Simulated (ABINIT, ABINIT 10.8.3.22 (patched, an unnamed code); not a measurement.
# LiHF2 (C2/m): G0W0 with ABINIT, start to end

Aim: the G0W0 gap of LiHF2 (C2/m) on PBEsol, step by step.

Calculated with ABINIT 10.8.3.22 (patched build); PBEsol and many-body steps on it, plane waves.

This is a report of a sequence of runs, with most program output left out.

### Step 1. Starting point

The structure is monoclinic, space group C2/m (No. 12). Conventional cell: a = 5.095 Å, b = 3.070 Å, c = 4.903 Å, α = 90.00°, β = 121.02°, γ = 90.00°. Li has 6 F at 2.00 to 2.04 Å nearest. Nearest to H lie 2 F at 1.14 Å. Nearest to F lie 1 H at 1.14 Å and 3 Li at 2.00 to 2.04 Å. Farther neighbours and most contacts between anions are not listed.

The cell and positions are those that the Materials Project relaxed with its own functionals (PBE, PBE+U or r2SCAN), kept fixed.

### Step 2. Ground state

This step: ABINIT 10.8.3.22 (patched build); DFT, PBEsol, plane waves, norm-conserving pseudopotentials.

The ground-state density comes first.

File run.abi:

```
acell 3*1.0 Angstrom
rprim 
  2.547496000000 -1.534899000000 0.000000000000
  2.547496000000 1.534899000000 0.000000000000
  -2.526944000000 -0.000000000000 4.201520000000
ntypat 3
znucl 3 1 9
natom 4
typat 1 2 3 3
xred 
  0.000000000000 0.000000000000 0.000000000000
  0.000000000000 0.000000000000 0.500000000000
  0.209803000000 0.209803000000 0.750702000000
  0.790197000000 0.790197000000 0.249298000000
pp_dirpath "pseudos"
pseudos "Li.upf, H.upf, F.upf"
ecut 36
ngkpt 8 8 6
nshiftk 1
shiftk 0 0 0
kptopt 1
chksymbreak 0
nband 15
occopt 1
tolvrs 1e-10
nstep 60
prtwf 0
optforces 0
optstress 0
indata_prefix "in"
outdata_prefix "out"
tmpdata_prefix "tmp"
```

Command:

```console
$ abinit run.abi > log
```

It took 3.9 min on 1 MPI rank of Arm Neoverse N1, shared host; peak memory 0.12 GiB.

Numbers from this step:

- total energy: -1551.6099 eV
- gap: 8.405 eV
- k of the valence top: 0.125, 0.125, 0.3333
- k of the conduction bottom: 0, 0, 0
- least direct gap: 8.531 eV

The gap is indirect, with the least direct gap 0.13 eV higher.

### Step 3. Bands along the symmetry lines

Levels along a band path, at the cheap level, show where the edges lie and whether the meshes to come will hold them.

File run.abi:

```
acell 3*1.0 Angstrom
rprim 
  2.547496000000 -1.534899000000 0.000000000000
  2.547496000000 1.534899000000 0.000000000000
  -2.526944000000 -0.000000000000 4.201520000000
ntypat 3
znucl 3 1 9
natom 4
typat 1 2 3 3
xred 
  0.000000000000 0.000000000000 0.000000000000
  0.000000000000 0.000000000000 0.500000000000
  0.209803000000 0.209803000000 0.750702000000
  0.790197000000 0.790197000000 0.249298000000
pp_dirpath "pseudos"
pseudos "Li.upf, H.upf, F.upf"
ecut 36
iscf -2
irdden 1
kptopt 0
nkpt 76
kpt 
  0.00000000 0.00000000 0.00000000
  -0.04669799 0.04669799 0.00000000
  -0.09339598 0.09339598 0.00000000
  -0.14009397 0.14009397 0.00000000
  -0.18679196 0.18679196 0.00000000
  -0.23348995 0.23348995 0.00000000
  -0.28018794 0.28018794 0.00000000
  -0.32688593 0.32688593 0.00000000
  -0.37358392 0.37358392 -0.00000000
  -0.62641608 -0.37358392 0.00000000
  -0.61061407 -0.38938593 0.00000000
  -0.59481206 -0.40518794 0.00000000
  -0.57901005 -0.42098995 0.00000000
  -0.56320804 -0.43679196 0.00000000
  -0.54740603 -0.45259397 0.00000000
  -0.53160402 -0.46839598 0.00000000
  -0.51580201 -0.48419799 0.00000000
  -0.50000000 -0.50000000 0.00000000
  -0.43750000 -0.43750000 0.00000000
  -0.37500000 -0.37500000 0.00000000
  -0.31250000 -0.31250000 0.00000000
  -0.25000000 -0.25000000 0.00000000
  -0.18750000 -0.18750000 0.00000000
  -0.12500000 -0.12500000 0.00000000
  -0.06250000 -0.06250000 0.00000000
  0.00000000 0.00000000 0.00000000
  -0.06250000 -0.06250000 0.06250000
  -0.12500000 -0.12500000 0.12500000
  -0.18750000 -0.18750000 0.18750000
  -0.25000000 -0.25000000 0.25000000
  -0.31250000 -0.31250000 0.31250000
  -0.37500000 -0.37500000 0.37500000
  -0.43750000 -0.43750000 0.43750000
  -0.50000000 -0.50000000 0.50000000
  -0.52407588 -0.47592412 0.50000000
  -0.54815177 -0.45184823 0.50000000
  -0.57222765 -0.42777235 0.50000000
  -0.59630353 -0.40369647 0.50000000
  -0.62037942 -0.37962058 0.50000000
  -0.64445530 -0.35554470 0.50000000
  -0.66853119 -0.33146881 0.50000000
  -0.69260707 -0.30739293 0.50000000
  -0.30739293 0.30739293 0.50000000
  -0.26896881 0.26896881 0.50000000
  -0.23054470 0.23054470 0.50000000
  -0.19212058 0.19212058 0.50000000
  -0.15369647 0.15369647 0.50000000
  -0.11527235 0.11527235 0.50000000
  -0.07684823 0.07684823 0.50000000
  -0.03842412 0.03842412 0.50000000
  0.00000000 0.00000000 0.50000000
  0.00000000 0.00000000 0.43750000
  0.00000000 0.00000000 0.37500000
  0.00000000 0.00000000 0.31250000
  0.00000000 0.00000000 0.25000000
  0.00000000 0.00000000 0.18750000
  0.00000000 0.00000000 0.12500000
  0.00000000 0.00000000 0.06250000
  0.00000000 0.00000000 0.00000000
  -0.50000000 0.00000000 0.50000000
  -0.43750000 0.00000000 0.43750000
  -0.37500000 0.00000000 0.37500000
  -0.31250000 0.00000000 0.31250000
  -0.25000000 0.00000000 0.25000000
  -0.18750000 0.00000000 0.18750000
  -0.12500000 0.00000000 0.12500000
  -0.06250000 0.00000000 0.06250000
  0.00000000 0.00000000 0.00000000
  -0.06250000 0.00000000 0.00000000
  -0.12500000 0.00000000 0.00000000
  -0.18750000 0.00000000 0.00000000
  -0.25000000 0.00000000 0.00000000
  -0.31250000 0.00000000 0.00000000
  -0.37500000 0.00000000 0.00000000
  -0.43750000 0.00000000 0.00000000
  -0.50000000 0.00000000 -0.00000000
istwfk *1
nband 16
nbdbuf 2
tolwfr 1e-08
nstep 40
prtwf 0
prtvol 0
indata_prefix "in"
outdata_prefix "out"
tmpdata_prefix "tmp"
```

Command:

```console
$ abinit run.abi > log
```

Elapsed: 66 s, on 1 MPI rank; peak memory 0.1 GiB.

Numbers from this step:

```yaml
gap: 8.408 eV
k_of_the_valence_top: 0, 0, 0.5
k_of_the_conduction_bottom: 0, 0, 0
least_direct_gap: 8.531 eV
```

The gap is 8.408 eV, +0.003 eV from the run before at this level.

Electronic bands along the path, in eV, zero at the top of the highest filled band:

```csv
point,band 6,band 7,band 8,band 9,band 10,band 11,band 12,band 13
Γ,-0.32,-0.24,-0.21,-0.12,8.41,12.75,17.61,18.99
halfway,-1.14,-0.76,-0.46,-0.20,10.69,14.99,16.33,17.39
C,-1.59,-0.86,-0.59,-0.32,14.07,14.12,14.84,15.37
jump to C2,-1.59,-0.86,-0.59,-0.32,14.07,14.12,14.84,15.37
halfway,-1.35,-0.74,-0.62,-0.17,13.31,14.19,15.23,15.27
Y2,-1.24,-0.72,-0.63,-0.07,12.99,14.07,15.20,15.65
halfway,-1.49,-0.77,-0.19,-0.17,10.37,14.03,16.84,17.65
Γ,-0.32,-0.24,-0.21,-0.12,8.41,12.75,17.61,18.99
halfway,-0.87,-0.51,-0.44,-0.38,10.04,14.50,16.66,18.16
M2,-1.54,-0.72,-0.71,-0.66,12.15,14.70,16.29,17.42
halfway,-1.55,-1.23,-0.86,-0.43,12.88,14.85,15.92,16.79
D,-1.72,-1.62,-0.70,-0.36,14.27,14.40,14.71,16.13
jump to D2,-1.72,-1.62,-0.70,-0.36,14.27,14.40,14.71,16.13
halfway,-1.51,-0.93,-0.23,-0.14,11.27,13.29,16.80,17.31
A,-0.53,-0.42,-0.11,0.00,9.59,12.28,17.04,19.19
halfway,-0.46,-0.37,-0.15,-0.07,8.99,12.48,17.47,19.08
Γ,-0.32,-0.24,-0.21,-0.12,8.41,12.75,17.61,18.99
jump to L2,-0.98,-0.61,-0.39,-0.32,11.58,14.21,15.98,17.32
halfway,-0.67,-0.56,-0.28,-0.20,9.94,14.25,16.49,17.88
Γ,-0.32,-0.24,-0.21,-0.12,8.41,12.75,17.61,18.99
halfway,-0.92,-0.72,-0.56,-0.11,10.20,14.05,16.92,18.17
V2,-1.45,-1.12,-0.92,-0.14,13.43,14.29,14.84,17.04
```

### Step 4. Empty states on the mesh, 4×4×2 mesh, 29 bands

The sums over transitions need many empty states on a uniform mesh; this step solves for them.

File run.abi:

```
acell 3*1.0 Angstrom
rprim 
  2.547496000000 -1.534899000000 0.000000000000
  2.547496000000 1.534899000000 0.000000000000
  -2.526944000000 -0.000000000000 4.201520000000
ntypat 3
znucl 3 1 9
natom 4
typat 1 2 3 3
xred 
  0.000000000000 0.000000000000 0.000000000000
  0.000000000000 0.000000000000 0.500000000000
  0.209803000000 0.209803000000 0.750702000000
  0.790197000000 0.790197000000 0.249298000000
pp_dirpath "pseudos"
pseudos "Li.upf, H.upf, F.upf"
ecut 36
ngkpt 4 4 2
nshiftk 1
shiftk 0 0 0
kptopt 1
chksymbreak 0
iscf -2
irdden 1
istwfk *1
nband 29
nbdbuf 4
tolwfr 1e-09
nstep 60
prtvol 0
indata_prefix "in"
outdata_prefix "out"
tmpdata_prefix "tmp"
```

Command:

```console
$ abinit run.abi > log
```

It took 26 s on 1 MPI rank; peak memory 0.07 GiB.

This step gave:

| Property | Result |
| --- | --- |
| gap | 8.408 eV |
| k of the valence top | 0, 0, 0.5 |
| k of the conduction bottom | 0, 0, 0 |
| least direct gap | 8.531 eV |
| k points computed | 14 |
| lowest point of the top converged band, above the valence top | 34.24 eV |

On this mesh the gap is 8.408 eV.

### Step 5. Screening, 4×4×2 mesh, 25 bands, screening to 98 eV

The RPA dielectric matrix is built and inverted for each q.

This step: RPA screening on PBEsol, plane waves, norm-conserving pseudopotentials.

Edit run.abi of step 4 so:

```diff
@@ -22,10 +22,11 @@
 chksymbreak 0
-iscf -2
-irdden 1
 istwfk *1
-nband 29
-nbdbuf 4
-tolwfr 1e-09
-nstep 60
-prtvol 0
+occopt 1
+irdwfk 1
+optdriver 3
+nband 25
+ecuteps 3.6
+inclvkb 2
+awtr 1
+symchi 1
 indata_prefix "in"
```

Command:

```console
$ abinit run.abi > log
```

Elapsed: 19 s, on 1 MPI rank; peak memory 0.18 GiB.

Numbers from this step:

* ε∞ with local fields, on this mesh, along the program's q direction: 2.043
* the same without local fields: 2.124
* plasma frequency: 27.48 eV
* plane waves in the screening matrix: 81

Local fields lower ε∞ by 4 %. On a Γ-centred mesh this coarse the value itself is usually too large, while a short band sum pulls it down.

### Step 6. Self-energy, 4×4×2 mesh, 25 bands, screening to 98 eV

The self-energy is evaluated for the states that the input lists, and the levels follow from it, in one-shot runs by the linearised quasiparticle equation.

This step: G0W0 on PBEsol, plane waves, norm-conserving pseudopotentials.

Edit run.abi of step 5 so:

```diff
@@ -25,8 +25,17 @@
 irdwfk 1
-optdriver 3
+optdriver 4
 nband 25
+gwcalctyp 0
+ecutsigx 36
+symsigma 1
+nkptgw 2
+kptgw 
+  0.0000000000 0.0000000000 0.5000000000
+  0.0000000000 0.0000000000 0.0000000000
+bdgw 
+  8 11
+  8 11
 ecuteps 3.6
-inclvkb 2
-awtr 1
-symchi 1
+irdscr 1
+ppmodel 1
 indata_prefix "in"
```

Command:

```console
$ abinit run.abi > log
```

Run time: 6.3 s. Hardware: 1 MPI rank; peak memory 0.18 GiB.

This step gave:

```yaml
g0w0_gap_on_the_points_computed: 12.75 eV
starting_gap_on_the_mesh: 8.408 eV
k_of_the_valence_top: 0, 0, 0
k_of_the_conduction_bottom: 0, 0, 0
z_at_the_valence_top: 0.836
z_at_the_conduction_bottom: 0.9
least_direct_g0w0_gap_on_the_computed_points: 12.75 eV
```

The gap on the mesh goes from 8.41 eV to 12.75 eV, a correction of +4.35 eV.

Limits: finite bands, cutoff and mesh; coarse k mesh. v1 is the top filled band, c1 the lowest empty one. Levels before and after the correction, in eV, zero at the valence-band top of each column:

```csv
,conduction bottom,valence top
Kohn-Sham,8.41,0.00
G0W0,12.76,0.00
```

```csv
,level,energy (eV)
Kohn-Sham,Γ v2,-0.209
Kohn-Sham,Γ v1,-0.123
Kohn-Sham,Γ c1,8.408
Kohn-Sham,Γ c2,12.747
G0W0,Γ v2,-0.462
G0W0,Γ v1,0.000
G0W0,Γ c1,12.755
G0W0,Γ c2,17.360
```

### Step 7. Where the time went

Times are wall times on 1 MPI rank of Arm Neoverse N1, shared host. The host was busy with other work, so they are no guide to cost.

```csv
step,time,share,memory (GiB)
ground state,3.9 min,66 %,0.12
bands along the symmetry lines,66 s,19 %,0.1
empty states on the mesh,26 s,7 %,0.07
screening,19 s,6 %,0.18
self-energy,6.3 s,2 %,0.18
```

### Step 8. Outcome

* PBEsol gap: 8.40 eV, indirect
* G0W0 gap on the mesh: 12.75 eV
* GW settings: 4×4×2 mesh, 25 bands, screening to 98 eV, Godby-Needs plasmon pole
* known limits: not at the basis limit; coarse k mesh

**Reading.** G0W0 moves the gap on the mesh from 8.41 eV to 12.75 eV (+4.35 eV), with Z of 0.84 and 0.90 at the edges. Local fields lower the RPA ε∞ on this mesh from 2.12 to 2.04; a Γ-centred mesh this coarse tends to raise both, most where the direct gap is narrow, while a short band sum lowers them. Only 2 of the mesh's irreducible points were corrected, so a valley elsewhere could overtake. The dearest step here is «ground state». Bands and cutoff are finite, so the gap is not at the basis limit. The miss can reach some tenths of an eV and take either sign; the mesh is an error of its own. In the G0W0 run levels were corrected at 2 k points alone, so a gap called «on the mesh» is the least over those, and an edge elsewhere would be missed. The 4×4×2 mesh is coarse for this cell, which bears on the long-range parts of exchange and screening.

[Paths, hosts, dates, memory and timing lines, banners, echoed tables and standing remarks are left out of the program output.]

[Logs are printed without paths, hosts, clocks, repeated set-up lines and the standing remarks that a program may print on its own settings, such as how far it seeks lower states.]

[Runs of the session that timed out or met a known fault of the program may be left out.]

[Hosts, paths, dates, database ids (printed as entryN), source tags and the programs' standing remarks are cut or masked in the printed files.]

[G0W0 gaps are taken among the corrected bands and points alone; a level outside them can change the order at an edge.]

[Where the unnamed code stands beside ABINIT at settings called matched, ABINIT's density can come from a denser mesh and the files from another edition; pairs whose starting gaps differed by over 0.03 eV were left out, so agreement reads better than it is.]
